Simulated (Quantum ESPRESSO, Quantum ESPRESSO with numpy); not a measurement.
# SnO2 (Cassiterite): deformation potentials from strained cells

What does a small strain do to the gap and valleys of SnO2 (Cassiterite)?

Main program and level: Quantum ESPRESSO 7.5; DFT LDA, scalar-relativistic, plane waves, PseudoDojo norm-conserving pseudopotentials.

**Measured values to reproduce.**

For SnO2, rutile (undoped SnO2, value from earlier experiment), “Tunable Transparent Conductors Based on SnO2: Theoretical and Experimental Studies of Codoping” (2024, pmc:11656248) quotes earlier work: band gap (band gap of undoped SnO2, quoted experimental value) about 3.6 eV [Literature value quoted in passing in the theory part as a benchmark; sample form …].

This is a report of a sequence of runs, with most program output left out.

## (1) Starting point

Symmetry: P4_2/mnm, No. 136, tetragonal system. The conventional cell has a = 4.738 Å, b = 4.738 Å, c = 3.187 Å, α = 90.00°, β = 90.00°, γ = 90.00°. Nearest to Sn lie 6 O at 2.05 to 2.06 Å. Nearest to O lie 3 Sn at 2.05 to 2.06 Å. Farther neighbours and most contacts between anions are not listed.

Coordinates:

```cif
data_structure
_symmetry_space_group_name_H-M 'P 1'
_symmetry_Int_Tables_number 1
_cell_length_a 4.7380
_cell_length_b 4.7380
_cell_length_c 3.1865
_cell_angle_alpha 90.000
_cell_angle_beta 90.000
_cell_angle_gamma 90.000
_cell_volume 71.53
loop_
_atom_site_label
_atom_site_type_symbol
_atom_site_fract_x
_atom_site_fract_y
_atom_site_fract_z
_atom_site_occupancy
Sn1 Sn 0.00000 0.00000 0.00000 1
Sn2 Sn 0.50000 0.50000 0.50000 1
O3 O 0.30710 0.30710 0.00000 1
O4 O 0.19290 0.80710 0.50000 1
O5 O 0.69290 0.69290 0.00000 1
O6 O 0.80710 0.19290 0.50000 1
```

## (2) Ground state

The self-consistent density of the unstrained cell, on which its band runs build.

scf.in

```
 &control
    calculation='scf',
    prefix='x',
    outdir='./tmp',
    pseudo_dir='./pseudo',
    tprnfor=.true.,
    tstress=.true.,
 /
 &system
    ibrav=0,
    nat=6,
    ntyp=2,
    ecutwfc=84.0,
    occupations='fixed',
    nbnd=28,
 /
 &electrons
    conv_thr=1.0d-12,
    mixing_beta=0.7,
    electron_maxstep=100,
 /
ATOMIC_SPECIES
 Sn    118.7100  Sn.upf
 O      15.9990  O.upf
CELL_PARAMETERS angstrom
     4.738000000    0.000000000    0.000000000
     0.000000000    4.738000000    0.000000000
     0.000000000    0.000000000    3.186500000
ATOMIC_POSITIONS crystal
 Sn     0.000000000   0.000000000   0.000000000
 Sn     0.500000000   0.500000000   0.500000000
 O      0.307100000   0.307100000   0.000000000
 O      0.192900000   0.807100000   0.500000000
 O      0.692900000   0.692900000   0.000000000
 O      0.807100000   0.192900000   0.500000000
K_POINTS automatic
 6 6 8 0 0 0
```

On the command line:

```sh
$ OMP_NUM_THREADS=1 mpirun -n 4 pw.x -nk 4 -in scf.in > scf.out
```

It took 57 s on 4 MPI ranks of Intel Xeon at 2.70GHz, shared host; peak memory 0.13 GiB.

This step gave:

```yaml
free_energy: -6074.8016 eV
energy_per_atom: -1012.4669 eV
volume_per_atom: 11.92 Å³
pressure: -0.2577 GPa
gap_on_the_ground_state_mesh: 1.126 eV
```

At this level the gap is 1.13 eV on the k-mesh of the self-consistent run, which can miss the band edges.

## (3) Curvature at the band edges

Central differences along 13 directions give the curvature at each extremum. Two step lengths are used, which the caption names.

bands.in

```
 &control
  verbosity = 'high'
    calculation='bands',
    prefix='x',
    outdir='./tmp',
    pseudo_dir='./pseudo',
 /
 &system
  nbnd = 38
    ibrav=0,
    nat=6,
    ntyp=2,
    ecutwfc=84.0,
    occupations='fixed',
 /
 &electrons
  diago_full_acc = .true.
  diago_thr_init = 1.0d-9
    conv_thr=1.0d-12,
    mixing_beta=0.7,
    electron_maxstep=100,
 /
ATOMIC_SPECIES
 Sn    118.7100  Sn.upf
 O      15.9990  O.upf
CELL_PARAMETERS angstrom
     4.738000000    0.000000000    0.000000000
     0.000000000    4.738000000    0.000000000
     0.000000000    0.000000000    3.186500000
ATOMIC_POSITIONS crystal
 Sn     0.000000000   0.000000000   0.000000000
 Sn     0.500000000   0.500000000   0.500000000
 O      0.307100000   0.307100000   0.000000000
 O      0.192900000   0.807100000   0.500000000
 O      0.692900000   0.692900000   0.000000000
 O      0.807100000   0.192900000   0.500000000
K_POINTS crystal
 106
   0.000000000  0.000000000  0.000000000 1
   0.006032609  0.000000000  0.000000000 1
   0.000000000  0.006032609  0.000000000 1
   0.000000000  0.000000000  0.004057178 1
   0.004265699  0.004265699  0.000000000 1
   0.004265699 -0.004265699  0.000000000 1
   0.004265699  0.000000000  0.002868858 1
   0.004265699  0.000000000 -0.002868858 1
      [... 98 more points cut here ...]
```

On the command line:

```sh
$ OMP_NUM_THREADS=1 mpirun -n 4 pw.x -nk 4 -in bands.in > bands.out
```

Wall time 61 s (4 MPI ranks); peak memory 0.09 GiB; 4.1 min of CPU time.

This step gave:

```yaml
gap: 1.126 eV
least_direct_gap_at_the_extrema: 1.126 eV
```

Principal masses from central differences at 0.008 and 0.03 1/Å; none where several bands meet, where no mass tensor could be fitted or where the gap at the point is too small for a parabola; 0.04 and 0.08 1/Å away from Γ, extrapolated to zero step, since the plane-wave count jumps with k. Band extrema:

| band | point | k1 | k2 | k3 | valleys in the zone | degeneracy | E - E_VBM (eV) | direct gap there (eV) | m1 (m_e) | m2 (m_e) | m3 (m_e) | DOS mass of one valley (m_e) | conductivity mass (m_e) | non-parabolicity (1/eV) |
| --- | --- | --- | --- | --- | --- | --- | --- | --- | --- | --- | --- | --- | --- | --- |
| conduction | Γ | 0 | 0 | 0 | 1 | 1 | 1.126 | 1.126 | 0.18 | 0.203 | 0.203 | 0.195 | 0.195 | - |
| valence | Γ | 0 | 0 | 0 | 1 | 1 | 0 | 1.126 | 1.26 | 1.26 | 1.75 | 1.41 | 1.39 | - |

The refined gap is 1.126 eV, within a few meV of the value on the ground-state mesh.

## (4) Ground state of the strained cell: uniform, +1 %

Uniform scaling of the cell gives the volume potentials and the stiffness against it.

The cell differs from the one that the last finished run ended in (a 4.738 → 4.785 Å, b 4.738 → 4.785 Å, c 3.187 → 3.218 Å).

relax.in

```
 &control
    calculation='relax',
    prefix='x',
    outdir='./tmp',
    pseudo_dir='./pseudo',
    tprnfor=.true.,
    tstress=.true.,
    forc_conv_thr=1.5d-04,
    etot_conv_thr=1.0d-06,
    nstep=40,
 /
 &system
    ibrav=0,
    nat=6,
    ntyp=2,
    ecutwfc=84.0,
    occupations='fixed',
    nbnd=28,
 /
 &electrons
    conv_thr=1.0d-10,
    mixing_beta=0.7,
    electron_maxstep=100,
 /
 &ions
 /
ATOMIC_SPECIES
 Sn    118.7100  Sn.upf
 O      15.9990  O.upf
CELL_PARAMETERS angstrom
     4.785380000    0.000000000    0.000000000
     0.000000000    4.785380000    0.000000000
     0.000000000    0.000000000    3.218365000
ATOMIC_POSITIONS crystal
 Sn     0.000000000   0.000000000   0.000000000
 Sn     0.500000000   0.500000000   0.500000000
 O      0.307100000   0.307100000   0.000000000
 O      0.192900000   0.807100000   0.500000000
 O      0.692900000   0.692900000   0.000000000
 O      0.807100000   0.192900000   0.500000000
K_POINTS automatic
 6 6 8 0 0 0
```

On the command line:

```sh
$ OMP_NUM_THREADS=1 mpirun -n 4 pw.x -nk 4 -in relax.in > relax.out
```

Elapsed: 3.1 min, on 4 MPI ranks; peak memory 0.15 GiB; 12 min of CPU time.

Hardly anything moved in the relaxation; the energy changed by under 0.2 meV an atom.

## (5) Strained cell: uniform, +1 %

The levels at the band extrema in this cell.

bands.in

```
 &control
  verbosity = 'high'
    calculation='bands',
    prefix='x',
    outdir='./tmp',
    pseudo_dir='./pseudo',
 /
 &system
  nbnd = 34
    ibrav=0,
    nat=6,
    ntyp=2,
    ecutwfc=84.0,
    occupations='fixed',
 /
 &electrons
  diago_full_acc = .true.
  diago_thr_init = 1.0d-9
    conv_thr=1.0d-10,
    mixing_beta=0.7,
    electron_maxstep=100,
 /
 ATOMIC_SPECIES
 Sn    118.7100  Sn.upf
 O      15.9990  O.upf
CELL_PARAMETERS angstrom
     4.785380000    0.000000000    0.000000000
     0.000000000    4.785380000    0.000000000
     0.000000000    0.000000000    3.218365000
ATOMIC_POSITIONS crystal
 Sn     0.000000000   0.000000000   0.000000000
 Sn     0.500000000   0.500000000   0.500000000
 O      0.306880464   0.306880464   0.000000000
 O      0.193119536   0.806880464   0.500000000
 O      0.693119536   0.693119536   0.000000000
 O      0.806880464   0.193119536   0.500000000
K_POINTS crystal
 2
   0.000000000  0.000000000  0.000000000 1
   0.000000000  0.000000000  0.000000000 1
```

On the command line:

```sh
$ OMP_NUM_THREADS=1 mpirun -n 4 pw.x -nk 4 -in bands.in > bands.out
```

Elapsed: 5 s, on 4 MPI ranks; peak memory 0.15 GiB.

From the highest filled level of the list; bands 1 to 26 are filled. Levels at the listed points:

| k1 | k2 | k3 | band 24 (eV) | band 25 (eV) | band 26 (eV) | band 27 (eV) | band 28 (eV) | band 29 (eV) |
| --- | --- | --- | --- | --- | --- | --- | --- | --- |
| 0 | 0 | 0 | -0.75 | -0.75 | 0 | 0.7781 | 5.604 | 5.965 |
| 0 | 0 | 0 | -0.75 | -0.75 | 0 | 0.7781 | 5.604 | 5.965 |

## (6) Ground state of the strained cell: uniform, -1 %

The same strain reversed: the difference of the two runs gives the linear term.

The cell differs from the one that the last finished run ended in (a 4.785 → 4.691 Å, b 4.785 → 4.691 Å, c 3.218 → 3.155 Å).

Edit relax.in of step 4 so:

```diff
@@ -30,5 +30,5 @@
 CELL_PARAMETERS angstrom
-     4.785380000    0.000000000    0.000000000
-     0.000000000    4.785380000    0.000000000
-     0.000000000    0.000000000    3.218365000
+     4.690620000    0.000000000    0.000000000
+     0.000000000    4.690620000    0.000000000
+     0.000000000    0.000000000    3.154635000
 ATOMIC_POSITIONS crystal
```

On the command line:

```sh
$ OMP_NUM_THREADS=1 mpirun -n 4 pw.x -nk 4 -in relax.in > relax.out
```

It took 3 min on 4 MPI ranks; peak memory 0.15 GiB.

Relaxation path:

| step | energy less that of the first step (eV) | largest force (eV/Å) |
| --- | --- | --- |
| 1 | 0.0000 | 0.2757 |
| 2 | -0.0046 | 0.1302 |
| 3 | -0.0059 | 0.0009 |
| 4 | -0.0059 | 0.0004 |

The atoms that moved most (Å):

| atom | dx | dy | dz | length |
| --- | --- | --- | --- | --- |
| O5 | 0.008 | 0.008 | 0.000 | 0.011 |
| O4 | 0.008 | -0.008 | 0.000 | 0.011 |
| O6 | -0.008 | 0.008 | 0.000 | 0.011 |
| O3 | -0.008 | -0.008 | 0.000 | 0.011 |

Final coordinates:

```xyz
6
Lattice="4.6906 0.0000 0.0000 0.0000 4.6906 0.0000 0.0000 0.0000 3.1546" Properties=species:S:1:pos:R:3 pbc="T T T"
Sn    0.0000    0.0000    0.0000
Sn    2.3453    2.3453    1.5773
O     1.4329    1.4329    0.0000
O     0.9124    3.7782    1.5773
O     3.2577    3.2577    0.0000
O     3.7782    0.9124    1.5773
```

The relaxation ends 1.0 meV an atom lower, with a largest force of 4.1e-4 eV/Å.

## (7) Strained cell: uniform, -1 %

bands.in

```
 &control
  verbosity = 'high'
    calculation='bands',
    prefix='x',
    outdir='./tmp',
    pseudo_dir='./pseudo',
 /
 &system
  nbnd = 34
    ibrav=0,
    nat=6,
    ntyp=2,
    ecutwfc=84.0,
    occupations='fixed',
 /
 &electrons
  diago_full_acc = .true.
  diago_thr_init = 1.0d-9
    conv_thr=1.0d-10,
    mixing_beta=0.7,
    electron_maxstep=100,
 /
 ATOMIC_SPECIES
 Sn    118.7100  Sn.upf
 O      15.9990  O.upf
CELL_PARAMETERS angstrom
     4.690620000    0.000000000    0.000000000
     0.000000000    4.690620000    0.000000000
     0.000000000    0.000000000    3.154635000
ATOMIC_POSITIONS crystal
 Sn     0.000000000   0.000000000   0.000000000
 Sn     0.500000000   0.500000000   0.500000000
 O      0.305476184   0.305476184   0.000000000
 O      0.194523816   0.805476184   0.500000000
 O      0.694523816   0.694523816   0.000000000
 O      0.805476184   0.194523816   0.500000000
K_POINTS crystal
 2
   0.000000000  0.000000000  0.000000000 1
   0.000000000  0.000000000  0.000000000 1
```

On the command line:

```sh
$ OMP_NUM_THREADS=1 mpirun -n 4 pw.x -nk 4 -in bands.in > bands.out
```

Run time: 5.4 s. Hardware: 4 MPI ranks; peak memory 0.15 GiB; 20 s of CPU time.

From the highest filled level of the list; bands 1 to 26 are filled. Levels at the listed points:

| k1 | k2 | k3 | band 24 (eV) | band 25 (eV) | band 26 (eV) | band 27 (eV) | band 28 (eV) | band 29 (eV) |
| --- | --- | --- | --- | --- | --- | --- | --- | --- |
| 0 | 0 | 0 | -0.8015 | -0.8015 | 0 | 1.452 | 6.203 | 6.288 |
| 0 | 0 | 0 | -0.8015 | -0.8015 | 0 | 1.452 | 6.203 | 6.288 |

## (8) Ground state of the strained cell: along z, +1 %

A stretch along z gives the potentials and stresses for that axis.

The cell differs from the one that the last finished run ended in (a 4.691 → 4.738 Å, b 4.691 → 4.738 Å, c 3.155 → 3.218 Å).

Edit relax.in of step 6 so:

```diff
@@ -30,5 +30,5 @@
 CELL_PARAMETERS angstrom
-     4.690620000    0.000000000    0.000000000
-     0.000000000    4.690620000    0.000000000
-     0.000000000    0.000000000    3.154635000
+     4.738000000    0.000000000    0.000000000
+     0.000000000    4.738000000    0.000000000
+     0.000000000    0.000000000    3.218365000
 ATOMIC_POSITIONS crystal
```

On the command line:

```sh
$ OMP_NUM_THREADS=1 mpirun -n 4 pw.x -nk 4 -in relax.in > relax.out
```

Elapsed: 2.8 min, on 4 MPI ranks; peak memory 0.15 GiB.

No atom moved by 0.005 Å in the relaxation.

## (9) Strained cell: along z, +1 %

bands.in

```
 &control
  verbosity = 'high'
    calculation='bands',
    prefix='x',
    outdir='./tmp',
    pseudo_dir='./pseudo',
 /
 &system
  nbnd = 34
    ibrav=0,
    nat=6,
    ntyp=2,
    ecutwfc=84.0,
    occupations='fixed',
 /
 &electrons
  diago_full_acc = .true.
  diago_thr_init = 1.0d-9
    conv_thr=1.0d-10,
    mixing_beta=0.7,
    electron_maxstep=100,
 /
 ATOMIC_SPECIES
 Sn    118.7100  Sn.upf
 O      15.9990  O.upf
CELL_PARAMETERS angstrom
     4.738000000    0.000000000    0.000000000
     0.000000000    4.738000000    0.000000000
     0.000000000    0.000000000    3.218365000
ATOMIC_POSITIONS crystal
 Sn     0.000000000   0.000000000   0.000000000
 Sn     0.500000000   0.500000000   0.500000000
 O      0.306590368   0.306590368   0.000000000
 O      0.193409632   0.806590368   0.500000000
 O      0.693409632   0.693409632   0.000000000
 O      0.806590368   0.193409632   0.500000000
K_POINTS crystal
 2
   0.000000000  0.000000000  0.000000000 1
   0.000000000  0.000000000  0.000000000 1
```

On the command line:

```sh
$ OMP_NUM_THREADS=1 mpirun -n 4 pw.x -nk 4 -in bands.in > bands.out
```

Wall time 4.5 s (4 MPI ranks); peak memory 0.15 GiB; 17 s of CPU time.

From the highest filled level of the list; bands 1 to 26 are filled. Levels at the listed points:

| k1 | k2 | k3 | band 24 (eV) | band 25 (eV) | band 26 (eV) | band 27 (eV) | band 28 (eV) | band 29 (eV) |
| --- | --- | --- | --- | --- | --- | --- | --- | --- |
| 0 | 0 | 0 | -0.7527 | -0.7527 | 0 | 0.966 | 5.707 | 6.004 |
| 0 | 0 | 0 | -0.7527 | -0.7527 | 0 | 0.966 | 5.707 | 6.004 |

## (10) Ground state of the strained cell: along z, -1 %

The cell differs from the one that the last finished run ended in (c 3.218 → 3.155 Å).

Edit relax.in of step 8 so:

```diff
@@ -32,3 +32,3 @@
      0.000000000    4.738000000    0.000000000
-     0.000000000    0.000000000    3.218365000
+     0.000000000    0.000000000    3.154635000
 ATOMIC_POSITIONS crystal
```

On the command line:

```sh
$ OMP_NUM_THREADS=1 mpirun -n 4 pw.x -nk 4 -in relax.in > relax.out
```

The job ended after 2.8 min (4 MPI ranks; peak memory 0.15 GiB).

Relaxation path:

| step | energy less that of the first step (eV) | largest force (eV/Å) |
| --- | --- | --- |
| 1 | 0.0000 | 0.2313 |
| 2 | -0.0033 | 0.1182 |
| 3 | -0.0045 | 0.0009 |
| 4 | -0.0045 | 0.0004 |

Final coordinates:

```
Sn O
1.0
     4.73800    0.00000    0.00000
     0.00000    4.73800    0.00000
     0.00000    0.00000    3.15463
Sn O
2 4
Direct
  0.00000 0.00000 0.00000
  0.50000 0.50000 0.50000
  0.30564 0.30564 0.00000
  0.19436 0.80564 0.50000
  0.69436 0.69436 0.00000
  0.80564 0.19436 0.50000
```

The relaxation ends 0.8 meV an atom lower, with a largest force of 4.5e-4 eV/Å.

## (11) Strained cell: along z, -1 %

Edit bands.in of step 9 so:

```diff
@@ -28,3 +28,3 @@
      0.000000000    4.738000000    0.000000000
-     0.000000000    0.000000000    3.218365000
+     0.000000000    0.000000000    3.154635000
 ATOMIC_POSITIONS crystal
@@ -32,6 +32,6 @@
  Sn     0.500000000   0.500000000   0.500000000
- O      0.306590368   0.306590368   0.000000000
- O      0.193409632   0.806590368   0.500000000
- O      0.693409632   0.693409632   0.000000000
- O      0.806590368   0.193409632   0.500000000
+ O      0.305644780   0.305644780   0.000000000
+ O      0.194355220   0.805644780   0.500000000
+ O      0.694355220   0.694355220   0.000000000
+ O      0.805644780   0.194355220   0.500000000
 K_POINTS crystal
```

On the command line:

```sh
$ OMP_NUM_THREADS=1 mpirun -n 4 pw.x -nk 4 -in bands.in > bands.out
```

Run time: 4.6 s. Hardware: 4 MPI ranks; peak memory 0.15 GiB.

From the highest filled level of the list; bands 1 to 26 are filled. Levels at the listed points:

| k1 | k2 | k3 | band 24 (eV) | band 25 (eV) | band 26 (eV) | band 27 (eV) | band 28 (eV) | band 29 (eV) |
| --- | --- | --- | --- | --- | --- | --- | --- | --- |
| 0 | 0 | 0 | -0.7989 | -0.7989 | 0 | 1.244 | 6.103 | 6.246 |
| 0 | 0 | 0 | -0.7989 | -0.7989 | 0 | 1.244 | 6.103 | 6.246 |

## (12) Deformation potentials

Levels of different cells share no zero. Differences between bands need none; single edges are taken against the potential at the nuclei.

This step: DFT LDA, scalar-relativistic, plane waves, PseudoDojo norm-conserving pseudopotentials (Quantum ESPRESSO with numpy post-processing).

Numbers from this step:

| Quantity | Value |
| --- | --- |
| modulus for uniform scaling (Voigt) | 208.3 GPa |
| conduction volume potential | -9.516 eV, from the electrostatic potential at the nuclei |
| valence volume potential | 1.716 eV, from the electrostatic potential at the nuclei |
| bulk modulus | 199.4 GPa |
| volume deformation potential of the gap | -11.23 eV, dE_gap/dlnV |
| pressure coefficient of the gap | 53 meV/GPa |

Central differences at +-0.01; hydro per unit volume strain; mean over a degenerate set; potential at the nuclei: smooth potential under a Gaussian of 0.2 Å, mean over atoms; neither reference gives absolute potentials. Deformation, by row:

| strain | band | point | kx (Å⁻¹) | ky (Å⁻¹) | kz (Å⁻¹) | dE/d(strain), from the electrostatic potential at the nuclei (eV) | the same from the deepest semicore band (eV) | lowest branch less the mean (eV) | highest branch less the mean (eV) |
| --- | --- | --- | --- | --- | --- | --- | --- | --- | --- |
| hydro | conduction | Γ | 0 | 0 | 0 | -9.516 | - | - | - |
| hydro | valence | Γ | 0 | 0 | 0 | 1.716 | - | - | - |
| zz | conduction | Γ | 0 | 0 | 0 | -12.6 | - | - | - |
| zz | valence | Γ | 0 | 0 | 0 | 1.313 | - | - | - |

One per cent more volume, by uniform scaling, moves the gap of 1.13 eV by -112 meV.

## (13) Ground state of the strained cell: along x, +1 %

A run of this session that gave no result, listed at the end.

This step: DFT LDA, scalar-relativistic, plane waves, PseudoDojo norm-conserving pseudopotentials (Quantum ESPRESSO 7.5).

The cell differs from the one that the last finished run ended in (a 4.738 → 4.785 Å, c 3.155 → 3.187 Å).

Edit relax.in of step 10 so:

```diff
@@ -30,5 +30,5 @@
 CELL_PARAMETERS angstrom
-     4.738000000    0.000000000    0.000000000
+     4.785380000    0.000000000    0.000000000
      0.000000000    4.738000000    0.000000000
-     0.000000000    0.000000000    3.154635000
+     0.000000000    0.000000000    3.186500000
 ATOMIC_POSITIONS crystal
```

On the command line:

```sh
$ OMP_NUM_THREADS=1 mpirun -n 4 pw.x -nk 4 -in relax.in > relax.out
```

Wall time 10 min (4 MPI ranks); peak memory 0.15 GiB.

The run was cut off at the time limit before the relaxation met all its tests.

## (14) What came out

```yaml
modulus_for_uniform_scaling_voigt: 208.3 GPa
conduction_volume_potential: -9.516 eV, from the electrostatic potential at the nuclei
valence_volume_potential: 1.716 eV, from the electrostatic potential at the nuclei
bulk_modulus: 199.4 GPa
volume_deformation_potential_of_the_gap: -11.23 eV, dE_gap/dlnV
pressure_coefficient_of_the_gap: 53 meV/GPa
```

**Reading.** The gap changes by -11.23 eV per unit of uniform volume strain, and by 53 meV per GPa of hydrostatic pressure. Uniform shrinking of the cell opens the gap. Differences between bands need no reference. Shifts of a single edge depend on the reference, and the one used here is not absolute. Spin–orbit coupling is left out, which can shift and split bands of the heavier elements. Below cubic symmetry pressure strains the axes unequally, so the pressure coefficient is built from the potentials along the axes and differs from −a/B.

Calculation against experiment:

| quantity | measured | LDA PseudoDojo norm-conserving, Quantum ESPRESSO |
| --- | --- | --- |
| band gap (least gap) (eV) | 3.6 | 1.13 (-2.47 eV) |

Measured values from pmc:11656248 (2024).

How well it matches: The band gap is off by -2.47 eV. Local and semilocal functionals usually give gaps below the measured ones. Spin-orbit coupling, left out here, can change the gap with such heavy elements. Zero-point and thermal motion shift the measured gap. No cell relaxation is part of this session.

[Launcher and loader lines and one remark on files are left out of these logs.]

[Logs are printed without paths, hosts, clocks, repeated set-up lines and the standing remarks that a program may print on its own settings, such as how far it seeks lower states.]

[Hosts, paths, dates, database ids (printed as entryN), source tags and the programs' standing remarks are cut or masked in the printed files.]
